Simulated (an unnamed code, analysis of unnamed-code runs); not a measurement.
**Charge state 0 of V_O (site 2) in TiAl2O5 (Cmcm)**

Wanted: the geometry of V_O (site 2) at charge 0 in TiAl2O5 (Cmcm), and the states that it brings. We take a cell of 96 host atoms with 1 O taken out.

Main program and level: unnamed code; plane-wave PAW DFT, PBEsol; relaxation and single points of a defect supercell.

## (1) Starting point

The cell holds 95 atoms: 12 Ti, 24 Al and 59 O. Its edges and angles: a = 10.812 Å, b = 10.030 Å, c = 9.641 Å, α = 90.0°, β = 90.0°, γ = 111.1°. It derives from TiAl2O5 (space group Cmcm). Nearest the centre at fractional (0.396, 0.688, 0.433): Al22 at 1.86 Å, Al54 at 1.86 Å, Al53 at 2.00 Å, Ti49 at 2.13 Å, O25 at 2.50 Å, O57 at 2.50 Å, O62 at 2.55 Å, O29 at 2.56 Å.

The host's dielectric constants go in as inputs: (4.04, 4.01, 4.42) for the electrons alone, (10.47, 9.50, 23.16) with the ions, from a response run on this crystal (DFPT, PBEsol) at that run's own cell.

The cell's shortest repeat is 9.6 Å.

## (2) Relaxing the atoms, PBEsol

Each atom starts 0.03 Å or so off its site in a random direction. Forces are taken at the zone centre alone.

Contents of q0.relax_smeared/input.yaml:

```yaml
crystal:
  lattice:
    - [-3.60384442, 0.0, 0.0]
    - [1.80192221, -4.68023233, 0.0]
    - [0.0, 0.0, 9.64149422]
  atoms:
    - { symbol: Ti, position: [0.31511455, 0.6302291, 0.25] }
    - { symbol: Ti, position: [0.68488545, 0.3697709, 0.75] }
    - { symbol: Al, position: [0.3592375, 0.71847499, 0.94385021] }
    - { symbol: Al, position: [0.6407625, 0.28152501, 0.05614979] }
    - { symbol: Al, position: [0.3592375, 0.71847499, 0.55614979] }
    - { symbol: Al, position: [0.6407625, 0.28152501, 0.44385021] }
    - { symbol: O, position: [0.18764941, 0.37529883, 0.06674334] }
    - { symbol: O, position: [0.81235059, 0.62470117, 0.93325666] }
    - { symbol: O, position: [0.81235059, 0.62470117, 0.56674334] }
    - { symbol: O, position: [0.18764941, 0.37529883, 0.43325666] }
    - { symbol: O, position: [0.4553213, 0.91064261, 0.11760341] }
    - { symbol: O, position: [0.5446787, 0.08935739, 0.88239659] }
    - { symbol: O, position: [0.7357844, 0.47156881, 0.25] }
    - { symbol: O, position: [0.2642156, 0.52843119, 0.75] }
    - { symbol: O, position: [0.4553213, 0.91064261, 0.38239659] }
    - { symbol: O, position: [0.5446787, 0.08935739, 0.61760341] }
  supercell: [3, 2, 1]
  defects: [{ vacancy: 57 }]
basis:
  ecutwfc: 420
  xc_grid: 2
hamiltonian:
  xc: pbesol
kpoints:
  mp_grid: { grid: [1, 1, 1] }
scf:
  occupations: { method: fermi_dirac, width: 0.01 }
  max_iter: 80
output:
  forces: true
  charged_corrections: { epsilon: [4.04, 4.01, 4.42], static_epsilon: [10.47, 9.5, 23.16] }
relax:
  f_tol: 0.01
  max_steps: 80
  random_displacement: { amplitude: 0.03, seed: 8 }
checkpoint:
  write: "../q0.relax_smeared.run"
  compress: false
  write_wavefunctions: true
  write_every: 100000
```

Launch:

```
$ dft run input.yaml --threads 4 --pin off --max-ram 7536MiB --backend cpu --events-out ev --progress --plain --runs-dir out
```

Numbers of over 12 decimals in the logs are rounded to 6 here.

What it wrote:

```text
[... repeated set-up lines and file paths are left out, and long positions are rounded to six places ...]
Engine: dft, x86_64-unknown-linux-gnu
Pseudopotentials: kind: paw
Pseudopotential: Ti, paw, valence charge 12, recommended cutoff 420 eV (normal), Ti.paw
Pseudopotential: Al, paw, valence charge 3, recommended cutoff 420 eV (normal), Al.paw
Pseudopotential: O, paw, valence charge 6, recommended cutoff 420 eV (normal), O.paw
Functional definition: PBEsol
  exchange = pbesol_x
  correlation = pbesol_c
Crystal: 95 atoms, lattice volume = 975.729 Å³
Basis set: ecut = 420 eV, 19047 PW (Γ), exchange–correlation on 150×144×144 points (8 copies of the dense FFT grid, shifted against one another)
Bands: 380, of which v1, the nominal top of the filled ones, is band 285 counted from 1 (284 counted from 0)
Symmetry: 1 space group operations
k-points: 1
Non-local potential: Ti, projectors of the file, l = 0: 3, l = 1: 2, l = 2: 3, l = 3: 1
Non-local potential: Al, projectors of the file, l = 0: 2, l = 1: 2, l = 2: 1
Non-local potential: O, projectors of the file, l = 0: 2, l = 1: 2, l = 2: 1
PAW form: soft (Blöchl's): semilocal exchange-correlation on the pseudo side does not see the compensation charge
PAW frozen core: Ti, regenerated for the run's functional, and the local potential with it (the file was generated under x = pbe(κ = 0.804, μ = 0.219515), c = pbe(β = 0.066725))
PAW frozen core: Al, regenerated for the run's functional, and the local potential with it (the file was generated under x = pbe(κ = 0.804, μ = 0.219515), c = pbe(β = 0.066725))
PAW frozen core: O, regenerated for the run's functional, and the local potential with it (the file was generated under x = pbe(κ = 0.804, μ = 0.219515), c = pbe(β = 0.066725))
PAW one-centre angular grid: Ti, 590 points (default); XC on 64 Gauss nodes
PAW one-centre angular grid: Al, 110 points (default); XC on 64 Gauss nodes
PAW one-centre angular grid: O, 110 points (default); XC on 64 Gauss nodes
Initial density: superposition of atomic densities (neutral atoms: chi_scale 0, normalization atom), corrected by the library's trained network
Initial wavefunctions: pseudopotential atomic-orbital guess
Functional: x = pbesol(κ = 0.804, μ = 0.123457), c = pbesol(β = 0.046)
SCF iter   1: F=—  HF=-75504.421155 eV  |F-HF|=—  |Δ(HF+E_count)|=         —  Δρ=1.66e-2  dr2=2.71e0  ethr=1.77e-3  ⟨swp⟩=7.0  Hψ=1603  notcnv=0  defer=21
preconditioner: auto → Resta (q_TF=auto, 2.494 Å⁻¹)  ε∞=5.2  [insulator: Δε(μ)=1.376 eV  Ē_g=12.590 eV  σ=0.010 eV  W_gap=1.00  n_scr=250 (ndim 8)  ℏωp=25.9 eV  f_vac=0.052  D(μ)=0.00/eV (n_scr^D=0)  ε∞_Penn≈5.2]
SCF iter   2: F=—  HF=-75503.843143 eV  |F-HF|=—  |Δ(HF+E_count)|=   5.78e-1  Δρ=6.48e-3  dr2=5.84e-1  ethr=4.76e-4  ⟨swp⟩=2.0  Hψ=609  notcnv=0  defer=86
SCF iter   3: F=—  HF=-75503.748773 eV  |F-HF|=—  |Δ(HF+E_count)|=   9.44e-2  Δρ=2.70e-3  dr2=1.28e-1  ethr=1.02e-4  ⟨swp⟩=5.0  Hψ=490  notcnv=0  defer=86
SCF iter   4: F=—  HF=-75503.725930 eV  |F-HF|=—  |Δ(HF+E_count)|=   2.28e-2  Δρ=1.40e-3  dr2=3.69e-2  ethr=2.25e-5  ⟨swp⟩=7.0  Hψ=496  notcnv=0  defer=87
SCF iter   5: F=—  HF=-75503.717346 eV  |F-HF|=—  |Δ(HF+E_count)|=   8.58e-3  Δρ=5.85e-4  dr2=4.62e-3  ethr=6.47e-6  ⟨swp⟩=2.0  Hψ=682  notcnv=0  defer=88
SCF iter   6: F=—  HF=-75503.716503 eV  |F-HF|=—  |Δ(HF+E_count)|=   8.44e-4  Δρ=1.94e-4  dr2=5.53e-4  ethr=8.10e-7  ⟨swp⟩=2.0  Hψ=540  notcnv=0  defer=88
SCF iter   7: F=—  HF=-75503.717849 eV  |F-HF|=—  |Δ(HF+E_count)|=   1.35e-3  Δρ=1.34e-4  dr2=2.26e-4  ethr=9.71e-8  ⟨swp⟩=2.0  Hψ=654  notcnv=0  defer=88
SCF iter   8: F=—  HF=-75503.717836 eV  |F-HF|=—  |Δ(HF+E_count)|=   1.38e-5  Δρ=3.32e-5  dr2=1.68e-5  ethr=3.96e-8  ⟨swp⟩=2.0  Hψ=566  notcnv=0  defer=88
SCF iter   9: F=—  HF=-75503.717840 eV  |F-HF|=—  |Δ(HF+E_count)|=   4.60e-6  Δρ=2.74e-5  dr2=8.50e-6  ethr=2.95e-9  ⟨swp⟩=2.0  Hψ=533  notcnv=0  defer=88
SCF iter  10: F=-75503.717839 eV  HF=-75503.717840 eV  |F-HF|=8.11e-7  |Δ(HF+E_count)|=   2.14e-7  Δρ=1.34e-5  dr2=2.10e-6  ethr=4.39e-10  ⟨swp⟩=2.0  Hψ=1210  notcnv=0
SCF 1 converged in 10 iterations: F = -75503.717839 eV  dr2 = 2.10e-6
  greatest PAW one-centre occupation: 0.999 electrons in one spin orbital (limit 2), on the Ti atom at site 80 (counted from 0), in its partial waves of l = 0
relax step   1: F+E_penalty+E_count = -75503.71783920 eV  Δ(F+E_penalty+E_count) = +0.000e0 eV  max|allowed force component| = 1.167e0 eV/Å  Δτ_max = 0.0000 Å  (10 SCF iters, dr2 threshold 2.50e-6 eV, accepted)
[... the SCF cycles and remarks between the steps are left out from here to the last step ...]
relax step   2: F+E_penalty+E_count = -75504.29444778 eV  Δ(F+E_penalty+E_count) = -5.766e-1 eV  max|allowed force component| = 7.072e-1 eV/Å  Δτ_max = 0.0346 Å  (6 SCF iters, dr2 threshold 8.51e-5 eV, accepted)
relax step   3: F+E_penalty+E_count = -75504.58394977 eV  Δ(F+E_penalty+E_count) = -2.895e-1 eV  max|allowed force component| = 1.487e-1 eV/Å  Δτ_max = 0.0645 Å  (7 SCF iters, dr2 threshold 3.13e-5 eV, accepted)
relax step   4: F+E_penalty+E_count = -75504.59296245 eV  Δ(F+E_penalty+E_count) = -9.013e-3 eV  max|allowed force component| = 3.757e-2 eV/Å  Δτ_max = 0.0182 Å  (7 SCF iters, dr2 threshold 1.38e-6 eV, accepted)
relax step   5: F+E_penalty+E_count = -75504.59365753 eV  Δ(F+E_penalty+E_count) = -6.951e-4 eV  max|allowed force component| = 2.539e-2 eV/Å  Δτ_max = 0.0082 Å  (8 SCF iters, accepted)
relax step   6: F+E_penalty+E_count = -75504.59387988 eV  Δ(F+E_penalty+E_count) = -2.223e-4 eV  max|allowed force component| = 1.087e-2 eV/Å  Δτ_max = 0.0064 Å  (7 SCF iters, accepted)
SCF iter   1: F=—  HF=-75504.592535 eV  |F-HF|=—  |Δ(HF+E_count)|=         —  Δρ=1.33e-4  dr2=1.43e-4  ethr=2.36e-7  ⟨swp⟩=4.0  Hψ=861  notcnv=0  defer=91
SCF iter   2: F=—  HF=-75504.592494 eV  |F-HF|=—  |Δ(HF+E_count)|=   4.07e-5  Δρ=7.09e-5  dr2=3.67e-5  ethr=2.51e-8  ⟨swp⟩=2.0  Hψ=438  notcnv=0  defer=91
SCF iter   3: F=—  HF=-75504.593987 eV  |F-HF|=—  |Δ(HF+E_count)|=   1.49e-3  Δρ=4.47e-5  dr2=2.30e-5  ethr=6.44e-9  ⟨swp⟩=2.0  Hψ=568  notcnv=0  defer=91
SCF iter   4: F=—  HF=-75504.593984 eV  |F-HF|=—  |Δ(HF+E_count)|=   3.73e-6  Δρ=1.03e-5  dr2=1.05e-6  ethr=4.04e-9  ⟨swp⟩=2.0  Hψ=551  notcnv=0  defer=91
SCF iter   5: F=—  HF=-75504.593984 eV  |F-HF|=—  |Δ(HF+E_count)|=   1.01e-7  Δρ=4.63e-6  dr2=1.90e-7  ethr=1.85e-10  ⟨swp⟩=2.0  Hψ=529  notcnv=0  defer=91
SCF iter   6: F=-75504.593984 eV  HF=-75504.593984 eV  |F-HF|=1.15e-8  |Δ(HF+E_count)|=   1.86e-9  Δρ=1.88e-6  dr2=3.65e-8  ethr=1.75e-11  ⟨swp⟩=4.0  Hψ=949  notcnv=0
SCF 7 converged in 6 iterations: F = -75504.593984 eV  dr2 = 3.65e-8
relax step   7: F+E_penalty+E_count = -75504.59398355 eV  Δ(F+E_penalty+E_count) = -1.037e-4 eV  max|allowed force component| = 3.007e-3 eV/Å  Δτ_max = 0.0033 Å  (6 SCF iters, accepted)
NSCF: frozen V_eff on 1 k-points
the band table was solved once a step of the walk had ended and its energy, with any forces and stress, was formed, with the checks that follow a solve (1629 applications of the Hamiltonian). They found nothing against the state; [...]
SCF converged after 6 iterations
Free energy (F): -75504.593984 eV
Harris-Foulkes:  -75504.593984 eV  (|F-HF|=1.15e-8)
Internal energy: -75504.593984 eV  (E = F + TS)
E sigma→0 (E₀):  -75504.593984 eV
Fermi energy:    9.466896 eV
--- Per-component energies (eV) ---
  E_band       = -2817.821461
  E_kinetic    = 14354.428313
  E_local      = -36938.287179  (includes V_loc(G=0)·N_el)
  E_nonlocal   = 3118.297272
  E_hartree    = 14317.880742
  E_xc         = -6474.100374
  E_vxc        = -7767.860253  (∫ρ·V_xc dr)
  E_paw        = -32165.774074  (= ΣΔE_a)
  E_vpaw       = -4220.312286  (= ΣTr[D̂ρ^β])
  E_aug_tail   = 0.147849  (compensation charges beyond the density's cutoff)
  E_ewald      = -31721.400467
  E_core_change = 4.213935  (= ΣΔE_core)
  E_smearing   = -0.000000  (= −TS)
  E_closure    = -0.000000  (closes the sum)
  Σ components = -75504.593984   (vs F -75504.593984, Δ=0.00e0)
--- Forces (eV/Å), atoms counted from 1 ---
  atom   1  Ti    -0.00103893     0.00046226     0.00036891
  atom   2  Ti    -0.00135478    -0.00047641    -0.00040544
  [... 19 atoms left out ...]
  atom  22  Al    -0.00092304     0.00023214    -0.00097213
  [... 2 atoms left out ...]
  atom  25  O      0.00079939    -0.00026739     0.00159762
  [... 3 atoms left out ...]
  atom  29  O      0.00236941    -0.00148371    -0.00300747
  [... 2 atoms left out ...]
  atom  32  O     -0.00007249    -0.00167506    -0.00023060
  [... 16 atoms left out ...]
  atom  49  Ti     0.00245250     0.00148625     0.00065432
  [... 3 atoms left out ...]
  atom  53  Al    -0.00064884     0.00151043    -0.00088826
  atom  54  Al     0.00102085     0.00173881    -0.00096172
  [... 2 atoms left out ...]
  atom  57  O     -0.00079462    -0.00159097     0.00228505
  [... 2 atoms left out ...]
  atom  60  O      0.00040811    -0.00112215     0.00038583
  [... 1 atom left out ...]
  atom  62  O     -0.00069788    -0.00029040     0.00018841
  [... 33 atoms left out ...]
  max |Σ_I F_I| component: 4.87e-5 eV/Å
--- Band table (eV) ---
  k-point 0: bands = ["-49.2371", "-49.2276", "-49.2206", "-49.2163", [... 372 left out ...] "17.3246", "17.4074", "17.4869", "17.5211"]
--- Relaxed structure (7 steps of the walk, 7 accepted, 0 SCFs on fresh bases) ---
  F+E_penalty+E_count = -75504.59398355 eV   max|allowed force component| = 3.007e-3 eV/Å
  atoms:
    - { symbol: Ti, position: [0.105369, 0.314359, 0.249789] }
    - { symbol: Ti, position: [0.228433, 0.183949, 0.750063] }
    [... 19 atoms left out ...]
    - { symbol: Al, position: [0.216981, 0.641230, 0.442134] }
    [... 2 atoms left out ...]
    - { symbol: O, position: [0.274609, 0.810382, 0.564495] }
    [... 3 atoms left out ...]
    - { symbol: O, position: [0.245962, 0.732198, 0.252367] }
    [... 2 atoms left out ...]
    - { symbol: O, position: [0.187330, 0.545032, 0.616234] }
    [... 16 atoms left out ...]
    - { symbol: Ti, position: [0.437846, 0.812256, 0.249572] }
    [... 3 atoms left out ...]
    - { symbol: Al, position: [0.455574, 0.865840, 0.559913] }
    - { symbol: Al, position: [0.544283, 0.642043, 0.442054] }
    [... 2 atoms left out ...]
    - { symbol: O, position: [0.600134, 0.811386, 0.565045] }
    [... 2 atoms left out ...]
    - { symbol: O, position: [0.576846, 0.733147, 0.251413] }
    [... 1 atom left out ...]
    - { symbol: O, position: [0.484465, 0.952586, 0.384707] }
    [... 33 atoms left out ...]
```

Run time: 64 s. Hardware: 4 threads of Intel Xeon Platinum 8488C (Sapphire Rapids), shared host; peak memory 1.5 GiB; 3.7 min of CPU time.

Relaxation path:

```
step  energy less that of the first step (eV)  largest force component (eV/Å)
   1                                   0.0000                          1.1671
   2                                  -0.5766                          0.7072
   3                                  -0.8661                          0.1487
   4                                  -0.8751                          0.0376
   5                                  -0.8758                          0.0254
   6                                  -0.8760                          0.0109
   7                                  -0.8761                          0.0030
```

The atoms that moved most (Å, from the sites as typed, ahead of the random displacement, the mean shift of all atoms taken out):

```
atom      dx      dy      dz  length
Al53   0.000  -0.062   0.036   0.072
 O63   0.062  -0.013  -0.014   0.065
 O32  -0.058  -0.004  -0.014   0.060
 O25  -0.046   0.018  -0.022   0.054
 O57   0.042   0.008  -0.017   0.046
 O29  -0.018   0.033   0.023   0.044
Al54   0.036  -0.013  -0.018   0.042
 O48   0.004  -0.040   0.003   0.040
```

The largest force component ends at 0.0030 eV/Å, within the tolerance of 0.01 eV/Å. The energy fell by 0.88 eV, counted from the randomly displaced start.

The atoms nearest to the centre after the run:

```
atom  distance (Å)
Al54         1.822
Al22         1.822
Al53         2.067
Ti49         2.121
 O25         2.449
 O57         2.462
 O62         2.524
 O29         2.528
 O60         2.543
```

[end of part 1 of 2]

[Logs are printed without paths, hosts, clocks, repeated set-up lines and the standing remarks that a program may print on its own settings, such as how far it seeks lower states.]

[Hosts, paths, dates, database ids (printed as entryN), source tags and the programs' standing remarks are cut or masked in the printed files.]

[A defect's name tells the site on which it was built; relaxed atoms can leave that site.]

[For some hosts the program warned that the k-mesh of the response run may be too coarse for force constants and the static dielectric constant; such warnings are not shown here.]
